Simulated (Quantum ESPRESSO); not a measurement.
## SrFeO3: energy over the lowest, ferro + against volume, fitted and tested on a withheld row

System: SrFeO3, 1 Sr, 1 Fe and 3 O in the cell, space group Pm-3m. From the study “SrFeO3: magnetism against volume”.

Method: PBE with U = 4.5 eV on Fe d; plane waves with GBRV 1.5 PBE potentials (Quantum ESPRESSO 7.5). Settings shared by all rows: cutoff 544.23 eV, fermi-dirac occupations, smearing width 0.05 eV.

Computed values, one withheld:

| volume (factor) | energy over the lowest, ferro + (meV an atom) |
| --- | --- |
| 0.92 | 119.9 |
| 0.96 | ? |
| 1 | 19.0 |
| 1.04 | 1.5 |
| 1.08 | 0.0 |

What energy over the lowest, ferro + should the row at volume = 0.96 factor hold? Fit a suitable law to the other rows.

**Law.** Energy against volume follows the Birch–Murnaghan form, which is a polynomial in the Eulerian strain: second order (which fixes B′ at 4), a parabola in t = (V/1)^(−2/3) − 1. In symbols, E = c0 + c1 t + c2 t², with energy over the lowest, ferro + in meV an atom.

**Fit.** Least squares on 4 rows gives c0 = 19.16, c1 = 1025.57 and c2 = 12882.5.

| volume (factor) | t | computed | fit | computed − fit |
| --- | --- | --- | --- | --- |
| 0.92 | 0.057162 | 119.9 | 119.88 | 0.02 |
| 1 | 0 | 19.0 | 19.16 | -0.16 |
| 1.04 | -0.025808 | 1.5 | 1.27 | 0.23 |
| 1.08 | -0.050013 | 0.0 | 0.09 | -0.09 |

The slope vanishes at t = -0.0398, so the minimum lies at V = 1 × (1 + t)^(−3/2) = 1.063. That is the minimum of this magnetic state alone.

**Prediction.** At volume = 0.96 factor, t = 0.027588, so the law predicts 57.26 meV an atom. The computed value is 57.0 meV an atom, 0.26 below the prediction. The row lies between fitted rows, so this is an interpolation.

Wall times in the study that this comes from, which may hold more runs than are used here (Quantum ESPRESSO's pw.x, SCF, SrFeO3, cutoff 544.2 eV), all on 2 MPI ranks of Intel Xeon Platinum 8375C at 2.90GHz (Ice Lake), shared host:

| level | atoms | k-mesh | runs | wall time |
| --- | --- | --- | --- | --- |
| PBE+U, spin-polarised | 5 | 6×6×6 | 5 | 21 to 23 s each |
| PBE+U, spin-polarised | 10 | 6×3×6 | 5 | 2.2 to 2.4 min each |
| PBE+U | 5 | 6×6×6 | 5 | 12 to 14 s each |

[Hosts, paths, dates, database ids (printed as entryN), source tags and the programs' standing remarks are cut or masked in the printed files.]

[Where a cell is said to come from a database of computed structures, the database is the Materials Project.]
